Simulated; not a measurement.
**The substitutional impurity Te_Br in Li6MgBr8 (Fm-3m) at charge 0**

Wanted: the geometry of Te_Br at charge 0 in Li6MgBr8 (Fm-3m), and the states that it brings. We take a cell of 60 host atoms with 1 Br taken out and 1 Te put in.

Main program and level: unnamed code; plane-wave PAW DFT, PBEsol and r2SCAN; relaxation and single points of a defect supercell.

## (1) The structure

The cell holds 60 atoms: 24 Li, 4 Mg, 31 Br and 1 Te. Its edges and angles: a = 10.847 Å, b = 10.847 Å, c = 10.847 Å, α = 90.0°, β = 90.0°, γ = 90.0°. It derives from Li6MgBr8 (space group Fm-3m). Nearest the centre at fractional (0.250, 0.250, 0.750): Te33 at 0.00 Å, Li21 at 2.71 Å, Li13 at 2.71 Å, Li2 at 2.71 Å, Li17 at 2.71 Å, Li9 at 2.71 Å, Li7 at 2.71 Å, Br55 at 3.84 Å.

Known beforehand: the electronic dielectric constant, 3.52, and the static one, 11.03, from a response run on this crystal (DFPT, PBEsol) at that run's own cell.

The cell's shortest repeat is 10.8 Å.

Spin is on, and the cell's moment is fixed at 1 μB.

## (2) Relaxation, PBEsol

Random displacements of about 0.05 Å break the site symmetry at the start, so that the relaxation can reach a distorted minimum if there is one. Forces are taken at one point at (¼, ¼, ¼). The electron count is odd, so at least one spin is unpaired; this run locks the moment at 1 μB.

File q0_M1.relax/input.yaml:

```yaml
crystal:
  lattice:
    - [10.84714592, 0.0, 0.0]
    - [0.0, 10.84714592, 0.0]
    - [0.0, 0.0, 10.84714592]
  atoms:
    - { symbol: Li, position: [0.25, 0.0, 0.25] }
    - { symbol: Li, position: [0.25, 0.5, 0.75] }
    - { symbol: Li, position: [0.75, 0.0, 0.75] }
    - { symbol: Li, position: [0.75, 0.5, 0.25] }
    - { symbol: Li, position: [0.0, 0.25, 0.25] }
    - { symbol: Li, position: [0.0, 0.75, 0.75] }
    - { symbol: Li, position: [0.5, 0.25, 0.75] }
    - { symbol: Li, position: [0.5, 0.75, 0.25] }
    - { symbol: Li, position: [0.0, 0.25, 0.75] }
    - { symbol: Li, position: [0.0, 0.75, 0.25] }
    - { symbol: Li, position: [0.5, 0.25, 0.25] }
    - { symbol: Li, position: [0.5, 0.75, 0.75] }
    - { symbol: Li, position: [0.25, 0.0, 0.75] }
    - { symbol: Li, position: [0.25, 0.5, 0.25] }
    - { symbol: Li, position: [0.75, 0.0, 0.25] }
    - { symbol: Li, position: [0.75, 0.5, 0.75] }
    - { symbol: Li, position: [0.25, 0.25, 0.0] }
    - { symbol: Li, position: [0.25, 0.75, 0.5] }
    - { symbol: Li, position: [0.75, 0.25, 0.5] }
    - { symbol: Li, position: [0.75, 0.75, 0.0] }
    - { symbol: Li, position: [0.25, 0.25, 0.5] }
    - { symbol: Li, position: [0.25, 0.75, 0.0] }
    - { symbol: Li, position: [0.75, 0.25, 0.0] }
    - { symbol: Li, position: [0.75, 0.75, 0.5] }
    - { symbol: Mg, position: [0.0, 0.0, 0.0] }
    - { symbol: Mg, position: [0.0, 0.5, 0.5] }
    - { symbol: Mg, position: [0.5, 0.0, 0.5] }
    - { symbol: Mg, position: [0.5, 0.5, 0.0] }
    - { symbol: Br, position: [0.25, 0.25, 0.25] }
    - { symbol: Br, position: [0.25, 0.75, 0.75] }
    - { symbol: Br, position: [0.75, 0.25, 0.75] }
    - { symbol: Br, position: [0.75, 0.75, 0.25] }
    - { symbol: Br, position: [0.25, 0.25, 0.75] }
    - { symbol: Br, position: [0.25, 0.75, 0.25] }
    - { symbol: Br, position: [0.75, 0.25, 0.25] }
    - { symbol: Br, position: [0.75, 0.75, 0.75] }
    - { symbol: Br, position: [0.0, 0.24494824, 0.0] }
    - { symbol: Br, position: [0.0, 0.74494824, 0.5] }
    - { symbol: Br, position: [0.5, 0.24494824, 0.5] }
    - { symbol: Br, position: [0.5, 0.74494824, 0.0] }
    - { symbol: Br, position: [0.25505176, 0.0, 0.5] }
    - { symbol: Br, position: [0.25505176, 0.5, 0.0] }
    - { symbol: Br, position: [0.75505176, 0.0, 0.0] }
    - { symbol: Br, position: [0.75505176, 0.5, 0.5] }
    - { symbol: Br, position: [0.24494824, 0.0, 0.0] }
    - { symbol: Br, position: [0.24494824, 0.5, 0.5] }
    - { symbol: Br, position: [0.74494824, 0.0, 0.5] }
    - { symbol: Br, position: [0.74494824, 0.5, 0.0] }
    - { symbol: Br, position: [0.0, 0.0, 0.75505176] }
    - { symbol: Br, position: [0.0, 0.5, 0.25505176] }
    - { symbol: Br, position: [0.5, 0.0, 0.25505176] }
    - { symbol: Br, position: [0.5, 0.5, 0.75505176] }
    - { symbol: Br, position: [0.0, 0.0, 0.24494824] }
    - { symbol: Br, position: [0.0, 0.5, 0.74494824] }
    - { symbol: Br, position: [0.5, 0.0, 0.74494824] }
    - { symbol: Br, position: [0.5, 0.5, 0.24494824] }
    - { symbol: Br, position: [0.0, 0.25505176, 0.5] }
    - { symbol: Br, position: [0.0, 0.75505176, 0.0] }
    - { symbol: Br, position: [0.5, 0.25505176, 0.0] }
    - { symbol: Br, position: [0.5, 0.75505176, 0.5] }
  supercell: [1, 1, 1]
  defects: [{ substitution: { at: 32, symbol: Te } }]
basis:
  ecutwfc: 420
  xc_grid: 2
hamiltonian:
  xc: pbesol
kpoints:
  mp_grid: { grid: [1, 1, 1], shift: [0.25, 0.25, 0.25] }
magnetization:
  spin_polarized: true
  initial_magnetization: 1
  spin_locking: { lock_magnetization: hard }
scf:
  occupations: { method: fixed }
  max_iter: 100
output:
  forces: true
  charged_corrections: { epsilon: 3.52, static_epsilon: 11.03 }
relax:
  f_tol: 0.02
  max_steps: 80
  random_displacement: { amplitude: 0.05, seed: 7924 }
checkpoint:
  write: "../q0_M1.relax.run"
  compress: false
  write_wavefunctions: true
  write_every: 100000
```

Launch:

```bash
dft run input.yaml --threads 4 --pin off --max-ram 7536MiB --backend cpu --events-out ev --progress --plain --runs-dir out
```

Numbers of over 12 decimals in the logs are rounded to 6 here.

The log of the run:

```text
[... repeated set-up lines and file paths are left out, and long positions are rounded to six places ...]
Engine: dft, aarch64-unknown-linux-gnu
Pseudopotentials: kind: paw
Pseudopotential: Li, paw, valence charge 3, recommended cutoff 420 eV (normal), Li.paw
Pseudopotential: Mg, paw, valence charge 10, recommended cutoff 420 eV (normal), Mg.paw
Pseudopotential: Br, paw, valence charge 7, recommended cutoff 420 eV (normal), Br.paw
Pseudopotential: Te, paw, valence charge 16, recommended cutoff 420 eV (normal), Te.paw
Functional definition: PBEsol
  exchange = pbesol_x
  correlation = pbesol_c
Crystal: 60 atoms, lattice volume = 1276.281 Å³
Basis set: ecut = 420 eV, 24885 PW (Γ), exchange–correlation on 150×150×150 points (8 copies of the dense FFT grid, shifted against one another)
Bands: 233, of which v1, the nominal top of the filled ones, is band 173 counted from 1 (172 counted from 0)
Symmetry: 1 space group operations
k-points: 1
Non-local potential: Li, projectors of the file, l = 0: 3, l = 1: 2, l = 2: 1
Non-local potential: Mg, projectors of the file, l = 0: 3, l = 1: 2, l = 2: 1
Non-local potential: Br, projectors of the file, l = 0: 2, l = 1: 2, l = 2: 2
Non-local potential: Te, projectors of the file, l = 0: 2, l = 1: 2, l = 2: 2, l = 3: 2
PAW form: soft (Blöchl's): semilocal exchange-correlation on the pseudo side does not see the compensation charge
PAW frozen core: Mg, regenerated for the run's functional, and the local potential with it (the file was generated under x = pbe(κ = 0.804, μ = 0.219515), c = pbe(β = 0.066725))
PAW frozen core: Br, regenerated for the run's functional, and the local potential with it (the file was generated under x = pbe(κ = 0.804, μ = 0.219515), c = pbe(β = 0.066725))
PAW frozen core: Te, regenerated for the run's functional, and the local potential with it (the file was generated under x = pbe(κ = 0.804, μ = 0.219515), c = pbe(β = 0.066725))
PAW one-centre angular grid: Li, 110 points (default); XC on 64 Gauss nodes
PAW one-centre angular grid: Mg, 110 points (default); XC on 64 Gauss nodes
PAW one-centre angular grid: Br, 110 points (default); XC on 64 Gauss nodes
PAW one-centre angular grid: Te, 590 points (default); XC on 64 Gauss nodes
Initial density: superposition of atomic densities (chi_scale 0.1, normalization cell, long waves kept (reshape's long-wave potential 0.45 eV rms))
Starting moments: Σ|m| = 1 μB on 60 of 60 sites
Initial wavefunctions: pseudopotential atomic-orbital guess
Functional: x = pbesol(κ = 0.804, μ = 0.123457), c = pbesol(β = 0.046)
SCF iter   1: F=—  HF=-104356.323117 eV  |F-HF|=—  |Δ(HF+E_count)|=         —  Δρ=2.00e-2 (↑1.81e-2 ↓2.00e-2)  dr2=4.78e1  dr2_m=4.39e-2  M=1.000 μB ∫|m|=1.019 μB  β_m=0.30  ethr=3.10e-3  ⟨swp⟩=6.0  Hψ=1892  notcnv=0  defer=114
preconditioner: auto → Resta (q_TF=auto, 2.194 Å⁻¹)  ε∞=3.1  [insulator: Δε(μ)=0.027 eV  Ē_g=11.567 eV  n_scr=250 (ndim 8)  ℏωp=16.6 eV  f_vac=0.002  ε∞_Penn≈3.1]
spin=Collinear: Resta preconditioning applied to the charge; magnetization (m = ρ↑ − ρ↓) channel mixes plain (no charge-response kernel on spin).
SCF iter   2: F=—  HF=-104346.576417 eV  |F-HF|=—  |Δ(HF+E_count)|=    9.75e0  Δρ=1.29e-2 (↑1.17e-2 ↓1.29e-2)  dr2=1.82e1  dr2_m=1.47e-2  M=1.000 μB ∫|m|=1.025 μB  β_m=0.53  ethr=3.10e-3  ⟨swp⟩=4.0  Hψ=819  notcnv=0  defer=114
SCF iter   3: F=—  HF=-104341.985981 eV  |F-HF|=—  |Δ(HF+E_count)|=    4.59e0  Δρ=6.08e-3 (↑3.03e-3 ↓6.08e-3)  dr2=1.59e0  dr2_m=8.58e-2  M=1.000 μB ∫|m|=1.105 μB  β_m=0.59  ethr=3.10e-3  ⟨swp⟩=3.5  Hψ=792  notcnv=0  defer=116
SCF iter   4: F=—  HF=-104341.707285 eV  |F-HF|=—  |Δ(HF+E_count)|=   2.79e-1  Δρ=2.86e-3 (↑1.65e-3 ↓2.86e-3)  dr2=2.64e-1  dr2_m=2.04e-2  M=1.000 μB ∫|m|=1.066 μB  β_m=0.79  ethr=4.60e-4  ⟨swp⟩=3.0  Hψ=751  notcnv=0  defer=117
SCF iter   5: F=—  HF=-104341.705582 eV  |F-HF|=—  |Δ(HF+E_count)|=   1.70e-3  Δρ=2.57e-3 (↑3.89e-4 ↓2.57e-3)  dr2=1.55e-1  dr2_m=1.71e-2  M=1.000 μB ∫|m|=1.060 μB  β_m=0.63  ethr=7.64e-5  ⟨swp⟩=3.5  Hψ=880  notcnv=0  defer=117
SCF iter   6: F=—  HF=-104341.698516 eV  |F-HF|=—  |Δ(HF+E_count)|=   7.07e-3  Δρ=3.38e-4 (↑2.51e-4 ↓3.38e-4)  dr2=6.27e-3  dr2_m=2.58e-4  M=1.000 μB ∫|m|=1.068 μB  β_m=0.70  ethr=4.49e-5  ⟨swp⟩=3.0  Hψ=617  notcnv=0  defer=117
SCF iter   7: F=—  HF=-104341.698752 eV  |F-HF|=—  |Δ(HF+E_count)|=   2.36e-4  Δρ=1.05e-4 (↑8.82e-5 ↓1.05e-4)  dr2=6.29e-4  dr2_m=2.24e-5  M=1.000 μB ∫|m|=1.071 μB  β_m=0.84  ethr=1.82e-6  ⟨swp⟩=2.5  Hψ=646  notcnv=0  defer=117
SCF iter   8: F=—  HF=-104341.699348 eV  |F-HF|=—  |Δ(HF+E_count)|=   5.97e-4  Δρ=3.13e-5 (↑2.34e-5 ↓3.13e-5)  dr2=6.05e-5  dr2_m=1.20e-6  M=1.000 μB ∫|m|=1.072 μB  β_m=0.86  ethr=1.82e-7  ⟨swp⟩=2.5  Hψ=553  notcnv=0  defer=117
SCF iter   9: F=—  HF=-104341.699407 eV  |F-HF|=—  |Δ(HF+E_count)|=   5.93e-5  Δρ=1.33e-5 (↑7.55e-6 ↓1.33e-5)  dr2=8.26e-6  dr2_m=3.52e-7  M=1.000 μB ∫|m|=1.072 μB  β_m=0.91  ethr=2.90e-9  ⟨swp⟩=4.5  Hψ=1369  notcnv=0
SCF iter  10: F=—  HF=-104341.699417 eV  |F-HF|=—  |Δ(HF+E_count)|=   9.62e-6  Δρ=5.05e-6 (↑2.42e-6 ↓5.05e-6)  dr2=1.11e-6  dr2_m=5.21e-8  M=1.000 μB ∫|m|=1.072 μB  β_m=0.87  ethr=2.40e-9  ⟨swp⟩=3.5  Hψ=1183  notcnv=0
SCF iter  11: F=-104341.699418 eV  HF=-104341.699418 eV  |F-HF|=9.86e-8  |Δ(HF+E_count)|=   9.26e-7  Δρ=1.96e-6 (↑8.43e-7 ↓1.96e-6)  dr2=1.24e-7  dr2_m=1.02e-8  M=1.000 μB ∫|m|=1.072 μB  ethr=3.22e-10  ⟨swp⟩=3.0  Hψ=917  notcnv=0
SCF 1 converged in 11 iterations: F = -104341.699418 eV  dr2 = 1.24e-7
  greatest PAW one-centre occupation: 1.000 electrons in one spin orbital (limit 2), on the Mg atom at site 24 (counted from 0), in its partial waves of l = 0
relax step   1: F+E_penalty+E_count = -104341.69941809 eV  Δ(F+E_penalty+E_count) = +0.000e0 eV  max|allowed force component| = 4.783e-1 eV/Å  Δτ_max = 0.0000 Å  (11 SCF iters, dr2 threshold 1.00e-5 eV, accepted)
[... the SCF cycles and remarks between the steps are left out from here to the last step ...]
relax step   2: F+E_penalty+E_count = -104342.01639152 eV  Δ(F+E_penalty+E_count) = -3.170e-1 eV  max|allowed force component| = 1.245e-1 eV/Å  Δτ_max = 0.1982 Å  (6 SCF iters, dr2 threshold 1.43e-5 eV, accepted)
relax step   3: F+E_penalty+E_count = -104342.07893122 eV  Δ(F+E_penalty+E_count) = -6.254e-2 eV  max|allowed force component| = 9.281e-2 eV/Å  Δτ_max = 0.0728 Å  (6 SCF iters, dr2 threshold 9.69e-7 eV, accepted)
relax step   4: F+E_penalty+E_count = -104342.08301316 eV  Δ(F+E_penalty+E_count) = -4.082e-3 eV  max|allowed force component| = 7.524e-2 eV/Å  Δτ_max = 0.1313 Å  (7 SCF iters, dr2 threshold 5.84e-7 eV, accepted)
relax step   5: F+E_penalty+E_count = -104342.09861286 eV  Δ(F+E_penalty+E_count) = -1.560e-2 eV  max|allowed force component| = 2.106e-2 eV/Å  Δτ_max = 0.0590 Å  (5 SCF iters, dr2 threshold 3.14e-6 eV, accepted)
SCF iter   1: F=—  HF=-104342.101361 eV  |F-HF|=—  |Δ(HF+E_count)|=         —  Δρ=1.87e-4 (↑1.67e-4 ↓1.87e-4)  dr2=1.18e-3  dr2_m=1.34e-5  M=1.000 μB ∫|m|=1.073 μB  β_m=0.30  ethr=2.18e-6  ⟨swp⟩=5.5  Hψ=940  notcnv=0  defer=117
SCF iter   2: F=—  HF=-104342.101226 eV  |F-HF|=—  |Δ(HF+E_count)|=   1.35e-4  Δρ=1.28e-4 (↑1.13e-4 ↓1.28e-4)  dr2=4.95e-4  dr2_m=6.68e-6  M=1.000 μB ∫|m|=1.073 μB  β_m=0.57  ethr=3.43e-7  ⟨swp⟩=2.0  Hψ=747  notcnv=0  defer=117
SCF iter   3: F=—  HF=-104342.101196 eV  |F-HF|=—  |Δ(HF+E_count)|=   2.98e-5  Δρ=1.95e-5 (↑1.66e-5 ↓1.95e-5)  dr2=1.21e-5  dr2_m=2.87e-7  M=1.000 μB ∫|m|=1.072 μB  β_m=0.68  ethr=1.43e-7  ⟨swp⟩=2.0  Hψ=697  notcnv=0  defer=117
SCF iter   4: F=—  HF=-104342.099833 eV  |F-HF|=—  |Δ(HF+E_count)|=   1.36e-3  Δρ=3.81e-6 (↑3.56e-6 ↓3.81e-6)  dr2=6.00e-7  dr2_m=1.53e-8  M=1.000 μB ∫|m|=1.072 μB  β_m=0.84  ethr=3.52e-9  ⟨swp⟩=3.0  Hψ=698  notcnv=0  defer=109
iter 5 did not close the SCF: its close was put off for a magnetic moment that had not settled (scf_convergence_deferred on its scf_iter line)
SCF iter   5: F=-104342.099833 eV  HF=-104342.099833 eV  |F-HF|=8.73e-11  |Δ(HF+E_count)|=   2.01e-7  Δρ=7.74e-7 (↑6.22e-7 ↓7.74e-7)  dr2=3.09e-8  dr2_m=9.91e-10  M=1.000 μB ∫|m|=1.072 μB  β_m=0.88  ethr=2.90e-11  ⟨swp⟩=5.0  Hψ=1523  notcnv=0
SCF iter   6: F=-104342.099833 eV  HF=-104342.099833 eV  |F-HF|=2.33e-10  |Δ(HF+E_count)|=   8.70e-9  Δρ=2.39e-7 (↑1.88e-7 ↓2.39e-7)  dr2=2.81e-9  dr2_m=1.07e-10  M=1.000 μB ∫|m|=1.072 μB  ethr=8.97e-12  ⟨swp⟩=1.5  Hψ=1122  notcnv=0
SCF 6 converged in 6 iterations: F = -104342.099833 eV  dr2 = 2.81e-9
relax step   6: F+E_penalty+E_count = -104342.09983337 eV  Δ(F+E_penalty+E_count) = -1.221e-3 eV  max|allowed force component| = 1.338e-2 eV/Å  Δτ_max = 0.0090 Å  (6 SCF iters, accepted)
NSCF: frozen V_eff on 1 k-points
the band table was solved once a step of the walk had ended and its energy, with any forces and stress, was formed, with the checks that follow a solve (2563 applications of the Hamiltonian). They found nothing against the state; [...]
SCF converged after 6 iterations
Stability checked in part: among states of this total moment the steps that led to this state did not find it unstable. No probe was made; neither looks for a lower state of another moment (fixed_total_moment; see scf.lower_state_search)
Magnetization: 1.0000 μB (173.0000 up, 172.0000 down)
Absolute magnetization: 1.0721 μB (∫|ρ↑−ρ↓|, with the PAW one-centre terms)
Spin contamination: 0.0021 ħ² per cell (⟨S²⟩ above its minimum at these occupations)
Per-site moments (μB) at R_I (Å): [(0.000469654, 1.106429), (0.0016493, 1.085248), (0.000445363, 1.106926), [... 57 left out ...]
Free energy (F): -104342.099833 eV
Harris-Foulkes:  -104342.099833 eV  (|F-HF|=2.33e-10)
Internal energy: -104342.099833 eV  (E = F + TS)
E sigma→0 (E₀):  -104342.099833 eV
Fermi energy:    3.634723 (↑ 3.468654, ↓ 3.634723) eV
--- Per-component energies (eV) ---
  E_band       = -4234.158171
  E_kinetic    = 5169.603530
  E_local      = -18548.478941  (includes V_loc(G=0)·N_el)
  E_nonlocal   = 1472.405740
  E_hartree    = 6320.677665
  E_xc         = -8625.501415
  E_vxc        = -3835.166035  (∫ρ·V_xc dr)
  E_paw        = -74469.877333  (= ΣΔE_a)
  E_vpaw       = -1133.877232  (= ΣTr[D̂ρ^β])
  E_aug_tail   = 0.000199  (compensation charges beyond the density's cutoff)
  E_ewald      = -15664.399923
  E_core_change = 3.470644  (= ΣΔE_core)
  E_smearing   = -0.000000  (= −TS)
  E_closure    = -0.000000  (closes the sum)
  Σ components = -104342.099833   (vs F -104342.099833, Δ=0.00e0)
--- Forces (eV/Å), atoms counted from 1 ---
  atom   1  Li    -0.00212225    -0.00447426     0.00199572
  atom   2  Li     0.00526674    -0.00392026    -0.00438350
  [... 4 atoms left out ...]
  atom   7  Li     0.00320334     0.00203337    -0.00225010
  [... 1 atom left out ...]
  atom   9  Li     0.00308278    -0.00296080    -0.00373836
  [... 3 atoms left out ...]
  atom  13  Li    -0.00032171     0.00108745     0.00277277
  [... 3 atoms left out ...]
  atom  17  Li    -0.00116248    -0.00720534    -0.00175070
  [... 3 atoms left out ...]
  atom  21  Li     0.00307100     0.00217308    -0.00152335
  [... 11 atoms left out ...]
  atom  33  Te    -0.01337914     0.00137971     0.00294103
  [... 8 atoms left out ...]
  atom  42  Br    -0.00253857     0.00435892     0.00158398
  [... 6 atoms left out ...]
  atom  49  Br     0.00216050     0.00476810     0.00296039
  [... 5 atoms left out ...]
  atom  55  Br     0.00029413     0.00282170     0.00157487
  [... 5 atoms left out ...]
  max |Σ_I F_I| component: 2.48e-5 eV/Å
--- Band table (eV) ---
  k-point 0 ↑: bands = ["-71.2282", "-71.2258", "-71.2244", "-71.2230", [... 225 left out ...] "11.1805", "11.2027", "11.2139", "11.2904"]
  k-point 0 ↓: bands = ["-71.2282", "-71.2258", "-71.2245", "-71.2230", [... 225 left out ...] "11.1916", "11.2146", "11.2200", "11.2944"]
--- Relaxed structure (6 steps of the walk, 6 accepted, 0 SCFs on fresh bases) ---
  F+E_penalty+E_count = -104342.09983337 eV   max|allowed force component| = 1.338e-2 eV/Å
  atoms:
    - { symbol: Li, position: [0.248938, -0.002548, 0.252684] }
    - { symbol: Li, position: [0.260308, 0.505923, 0.741264] }
    [... 4 atoms left out ...]
    - { symbol: Li, position: [0.512635, 0.256049, 0.762716] }
    [... 1 atom left out ...]
    - { symbol: Li, position: [-0.010540, 0.237095, 0.735241] }
    [... 3 atoms left out ...]
    - { symbol: Li, position: [0.242487, -0.008641, 0.756257] }
    [... 3 atoms left out ...]
    - { symbol: Li, position: [0.265356, 0.239495, 0.009328] }
    [... 3 atoms left out ...]
    - { symbol: Li, position: [0.237786, 0.254514, 0.490384] }
    [... 11 atoms left out ...]
    - { symbol: Te, position: [0.250815, 0.249064, 0.750228] }
    [... 8 atoms left out ...]
    - { symbol: Br, position: [0.258906, 0.497920, -0.000115] }
    [... 6 atoms left out ...]
    - { symbol: Br, position: [-0.005108, -0.008262, 0.755304] }
    [... 5 atoms left out ...]
    - { symbol: Br, position: [0.498650, 0.000887, 0.748147] }
    [... 5 atoms left out ...]
```

Run time: 2.9 min. Hardware: 4 threads of Arm Neoverse V2, shared host; peak memory 3.2 GiB.

Relaxation path:

```tsv
step	energy less that of the first step (eV)	largest force component (eV/Å)
1	0.0000	0.4783
2	-0.3170	0.1245
3	-0.3795	0.0928
4	-0.3836	0.0752
5	-0.3992	0.0211
6	-0.4004	0.0134
```

The atoms that moved most (Å, from the sites as typed, ahead of the random displacement, the mean shift of all atoms taken out):

```tsv
atom	dx	dy	dz	length
Li9	-0.116	-0.136	-0.168	0.245
Li17	0.165	-0.110	0.094	0.219
Li7	0.136	0.069	0.130	0.200
Li21	-0.134	0.053	-0.112	0.182
Li2	0.110	0.068	-0.102	0.165
Li13	-0.083	-0.090	0.060	0.137
Br57	-0.073	0.005	-0.095	0.120
Br59	0.094	0.009	0.067	0.116
```

The largest force component ends at 0.0134 eV/Å, within the tolerance of 0.02 eV/Å. The energy fell by 0.40 eV, counted from the randomly displaced start.

Neighbours of Te33 at the end:

```tsv
atom	distance (Å)
Li2	2.790
Li13	2.798
Li17	2.817
Li21	2.823
Li9	2.843
Li7	2.844
Br39	3.740
Br37	3.746
Br55	3.805
```

[end of part 1 of 2]

[Logs are printed without paths, hosts, clocks, repeated set-up lines and the standing remarks that a program may print on its own settings, such as how far it seeks lower states.]

[Hosts, paths, dates, database ids (printed as entryN), source tags and the programs' standing remarks are cut or masked in the printed files.]

[A defect's name tells the site on which it was built; relaxed atoms can leave that site.]

[For some hosts the program warned that the k-mesh of the response run may be too coarse for force constants and the static dielectric constant; such warnings are not shown here.]
